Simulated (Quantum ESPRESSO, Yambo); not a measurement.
# WS2 (Tungstenite): G0W0 in Yambo against the bands

How does the gap of WS2 (Tungstenite) converge in the bands?

Program: Yambo 5.3.0. Level of theory: PBE and many-body steps on it, plane waves. Results are calculated unless marked as measured.

This is a report of a sequence of runs, with most program output left out.

## 1. Set-up

Symmetry: P6_3/mmc, No. 194, hexagonal system. Conventional cell: a = 3.153 Å, b = 3.153 Å, c = 12.323 Å, α = 90.00°, β = 90.00°, γ = 120.00°. Nearest to W lie 6 S at 2.40 Å. S has 3 W at 2.40 Å nearest. Farther neighbours and most contacts between anions are not listed.

Structure file:

```
W S
1.0
     3.15320    0.00000    0.00000
    -1.57660    2.73075    0.00000
     0.00000    0.00000   12.32300
W S
2 4
Direct
  0.33333 0.66667 0.25000
  0.66667 0.33333 0.75000
  0.33333 0.66667 0.62250
  0.66667 0.33333 0.12250
  0.33333 0.66667 0.87750
  0.66667 0.33333 0.37750
```

The cell and positions come from the Crystallography Open Database and are kept as given unless a step says otherwise. Spin-orbit coupling is left out unless a step names it.

## 2. 44 bands

This step: Yambo 5.3.0; G0W0 on PBE, plane waves, norm-conserving pseudopotentials.

Now the one-shot GW correction: screening in the RPA, then the self-energy of the levels asked for.

Input file gw1.in:

```
HF_and_locXC
gw0
dyson
ppa
em1d
rim_cut
RandQpts= 1000000
RandGvec= 1 RL
EXXRLvcs= 62 Ry
VXCRLvcs= 248 Ry
Chimod= "HARTREE"
% BndsRnXp
 1 | 44 |
%
NGsBlkXp= 7 Ry
% LongDrXp
 1 | 1 | 1 |
%
% GbndRnge
 1 | 44 |
%
DysSolver= "n"
ExtendOut
PPAPntXp= 27.21138 eV
% QPkrange
 1 | 1 | 25 | 28 |
 9 | 9 | 25 | 28 |
 13 | 13 | 25 | 28 |
%
```

The run is started by

```
$ OMP_NUM_THREADS=2 mpirun -n 4 yambo -F gw1.in -J gw1 -C gw1 > gw1.log
```

It took 44 s on 4 MPI ranks of Arm Neoverse V2, shared host; peak memory 2.9 GiB.

Numbers from this step:

```yaml
g0w0_gap_on_the_points_computed: 1.386 eV
starting_gap_on_the_mesh: 0.9806 eV
k_of_the_valence_top: 0, 0, 0
k_of_the_conduction_bottom: 0.1667, 0.1667, 0
least_direct_g0w0_gap_on_the_computed_points: 2.582 eV
z_at_the_valence_top: 0.7967
z_at_the_conduction_bottom: 0.8067
```

The gap on the mesh goes from 0.98 eV to 1.39 eV, a correction of +0.41 eV.

## 3. 65 bands

gw2.in, as its differences from gw1.in of step 2:

```diff
@@ -12,3 +12,3 @@
 % BndsRnXp
- 1 | 44 |
+ 1 | 65 |
 %
@@ -19,3 +19,3 @@
 % GbndRnge
- 1 | 44 |
+ 1 | 65 |
 %
```

The run is started by

```
$ OMP_NUM_THREADS=2 mpirun -n 4 yambo -F gw2.in -J gw2 -C gw2 > gw2.log
```

Elapsed: 78 s, on 4 MPI ranks; peak memory 2.9 GiB; 9 min of CPU time.

This step gave:

```
G0W0 gap on the points computed              : 1.336 eV
starting gap on the mesh                     : 0.9806 eV
k of the valence top                         : 0, 0, 0
k of the conduction bottom                   : 0.1667, 0.1667, 0
least direct G0W0 gap on the computed points : 2.569 eV
Z at the valence top                         : 0.7977
Z at the conduction bottom                   : 0.8058
```

Against the run before, the gap moves by −0.050 eV.

## 4. 106 bands

gw3.in, as its differences from gw2.in of step 3:

```diff
@@ -12,3 +12,3 @@
 % BndsRnXp
- 1 | 65 |
+ 1 | 106 |
 %
@@ -19,3 +19,3 @@
 % GbndRnge
- 1 | 65 |
+ 1 | 106 |
 %
```

The run is started by

```
$ OMP_NUM_THREADS=2 mpirun -n 4 yambo -F gw3.in -J gw3 -C gw3 > gw3.log
```

It took 2.3 min on 4 MPI ranks; peak memory 2.9 GiB; 16 min of CPU time.

This step gave:

```
G0W0 gap on the points computed              : 1.336 eV
starting gap on the mesh                     : 0.9806 eV
k of the valence top                         : 0, 0, 0
k of the conduction bottom                   : 0.1667, 0.1667, 0
least direct G0W0 gap on the computed points : 2.503 eV
```

Against the run before, the gap moves by +0.0001 eV.

## 5. 173 bands

gw4.in, as its differences from gw3.in of step 4:

```diff
@@ -12,3 +12,3 @@
 % BndsRnXp
- 1 | 106 |
+ 1 | 173 |
 %
@@ -19,3 +19,3 @@
 % GbndRnge
- 1 | 106 |
+ 1 | 173 |
 %
```

The run is started by

```
$ OMP_NUM_THREADS=2 mpirun -n 4 yambo -F gw4.in -J gw4 -C gw4 > gw4.log
```

The job ended after 4.1 min (4 MPI ranks; peak memory 2.9 GiB).

Numbers from this step:

```yaml
g0w0_gap_on_the_points_computed: 1.339 eV
starting_gap_on_the_mesh: 0.9806 eV
k_of_the_valence_top: 0, 0, 0
k_of_the_conduction_bottom: 0.1667, 0.1667, 0
least_direct_g0w0_gap_on_the_computed_points: 2.461 eV
```

Against the run before, the gap moves by +0.003 eV.

## 6. 252 bands

gw5.in, as its differences from gw4.in of step 5:

```diff
@@ -12,3 +12,3 @@
 % BndsRnXp
- 1 | 173 |
+ 1 | 252 |
 %
@@ -19,3 +19,3 @@
 % GbndRnge
- 1 | 173 |
+ 1 | 252 |
 %
```

The run is started by

```
$ OMP_NUM_THREADS=2 mpirun -n 4 yambo -F gw5.in -J gw5 -C gw5 > gw5.log
```

Elapsed: 6.1 min, on 4 MPI ranks; peak memory 3.4 GiB.

Numbers from this step:

```
G0W0 gap on the points computed              : 1.349 eV
starting gap on the mesh                     : 0.9806 eV
k of the valence top                         : 0, 0, 0
k of the conduction bottom                   : 0.1667, 0.1667, 0
least direct G0W0 gap on the computed points : 2.430 eV
```

Against the run before, the gap moves by +0.010 eV.

## 7. 342 bands

gw6.in, as its differences from gw5.in of step 6:

```diff
@@ -12,3 +12,3 @@
 % BndsRnXp
- 1 | 252 |
+ 1 | 342 |
 %
@@ -19,3 +19,3 @@
 % GbndRnge
- 1 | 252 |
+ 1 | 342 |
 %
```

The run is started by

```
$ OMP_NUM_THREADS=2 mpirun -n 4 yambo -F gw6.in -J gw6 -C gw6 > gw6.log
```

The job ended after 8.1 min (4 MPI ranks; peak memory 4.2 GiB; 59 min of CPU time).

Numbers from this step:

| Quantity | Value |
| --- | --- |
| G0W0 gap on the points computed | 1.354 eV |
| starting gap on the mesh | 0.9806 eV |
| k of the valence top | 0, 0, 0 |
| k of the conduction bottom | 0.1667, 0.1667, 0 |
| least direct G0W0 gap on the computed points | 2.415 eV |

Against the run before, the gap moves by +0.005 eV.

## 8. Side by side

Times are wall times on 4 MPI ranks of Arm Neoverse V2, shared host, good to a factor of about two.

```tsv
run	mesh	bands	screening cutoff (eV)	DFT gap (eV)	gap on the mesh (eV)	direct (eV)	time
44 bands	6×6×2	44	95.2	0.981	1.386	2.582	44 s
65 bands	6×6×2	65	95.2	0.981	1.336	2.569	78 s
106 bands	6×6×2	106	95.2	0.981	1.336	2.503	2.3 min
173 bands	6×6×2	173	95.2	0.981	1.339	2.461	4.1 min
252 bands	6×6×2	252	95.2	0.981	1.349	2.430	6.1 min
342 bands	6×6×2	342	95.2	0.981	1.354	2.415	8.1 min
```

## 9. What came out

```yaml
44_bands: 1.386 eV
65_bands: 1.336 eV
106_bands: 1.336 eV
173_bands: 1.339 eV
252_bands: 1.349 eV
342_bands: 1.354 eV
known_limits: not at the basis limit; no spin-orbit coupling; coarse k mesh
```

In words: The setting moved: bands. From 44 bands to 342 bands the gap moves by −0.03 eV, for 11 times the time. It holds to 0.03 eV from 65 bands on. Bands and screening cutoff are coupled, so a series along one setting does not show full convergence. Bands and cutoff are finite, so the gap is not at the basis limit. The miss can reach some tenths of an eV and take either sign; the mesh is an error of its own. In the G0W0 runs levels were corrected at 3 k points alone, so a gap called «on the mesh» is the least over those, and an edge elsewhere would be missed. The 6×6×2 mesh is coarse for this cell, which bears on the long-range parts of exchange and screening. The many-body steps are scalar-relativistic: spin-orbit coupling is not in them.

[Paths, hosts, dates, memory and timing lines, banners, echoed tables and standing remarks are left out of the program output.]

[Logs are printed without paths, hosts, clocks, repeated set-up lines and the standing remarks that a program may print on its own settings, such as how far it seeks lower states.]

[Runs of the session that timed out or met a known fault of the program may be left out.]

[Hosts, paths, dates, database ids (printed as entryN), source tags and the programs' standing remarks are cut or masked in the printed files.]

[This study's Quantum ESPRESSO runs used version 7.5.]
